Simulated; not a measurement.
# CoSi2 (Fm-3m): energy less the reference against strain, fitted and tested on a withheld row

The database entry behind the starting cell differs from later determinations by our own check (0.1 to 0.3 % short, probably kX units), so it need not match the best structure at ambient conditions.

System: CoSi2 (Fm-3m), 2 Si and 1 Co in the cell. From the study “CoSi2 (Fm-3m): modes against uniaxial strain along [001]”.

Method: DFT PBEsol, scalar-relativistic, plane waves, PAW; PAW set soft_1. Settings shared by all rows: cutoff 420 eV. The runs are without spin polarisation, although the cell has an odd electron count. The PAW files were made for PBE; the program adapts parts of them to the functional of the run, but their partial waves stay those of PBE, an approximation that was not tested in this session. Only the zone centre was solved, so an instability at another wavevector cannot show here.

Stress is positive in compression; energies are extrapolated to zero smearing, and E0 is that at rest; the edges not held and the atoms are relaxed in each cell; all runs use 16×16×16 k points and Methfessel-Paxton smearing of 0.2 eV.

Results; the value marked ? is withheld:

| strain (%) | energy less the reference (meV/atom) |
| --- | --- |
| -4 | 10.20 |
| -3 | 5.52 |
| -2 | ? |
| -1 | 0.57 |
| 0 | 0.00 |
| 1 | 0.53 |
| 2 | 2.07 |
| 3 | 4.52 |
| 4 | 7.81 |

**Question.** What energy less the reference should the row at strain = -2 % hold? Fit a suitable law to the other rows.

**Law.** Counted from rest, the energy starts with the square of the strain, and a cubic term holds the first anharmonic part. In symbols, E = c2 x² + c3 x³, x in %, with energy less the reference in meV/atom.

**Fit.** Least squares on 7 rows gives c2 = 0.56141 and c3 = -0.018671.

| strain (%) | computed | fit | computed − fit |
| --- | --- | --- | --- |
| -4 | 10.20 | 10.178 | 0.022 |
| -3 | 5.52 | 5.557 | -0.037 |
| -1 | 0.57 | 0.580 | -0.010 |
| 1 | 0.53 | 0.543 | -0.013 |
| 2 | 2.07 | 2.096 | -0.026 |
| 3 | 4.52 | 4.549 | -0.029 |
| 4 | 7.81 | 7.788 | 0.022 |

The cubic term is negative, so stretching costs less than compression of the same size.

**Prediction.** At strain = -2 % the law predicts 2.395 meV/atom. The computed value is 2.37 meV/atom, 0.025 below the prediction. The row lies between fitted rows, so this is an interpolation. The miss is about equal to the rms residual of the fit, 0.024.

Wall times in the study that this comes from, which may hold more runs than are used here (PBEsol, CoSi2, 3 atoms, cutoff 420 eV), all on 4 threads of Intel Xeon at 2.50GHz (Skylake/Cascade Lake), shared host:

| run | k-mesh | runs | wall time |
| --- | --- | --- | --- |
| cell relaxation | 14×14×14 | 1 | 13 s |
| cell relaxation | 16×16×16 | 9 | 13 to 47 s each |
| DFPT phonons | 16×16×16 | 9 | 40 s to 1.9 min each |

[Hosts, paths, dates, database ids (printed as entryN), source tags and the programs' standing remarks are cut or masked in the printed files.]
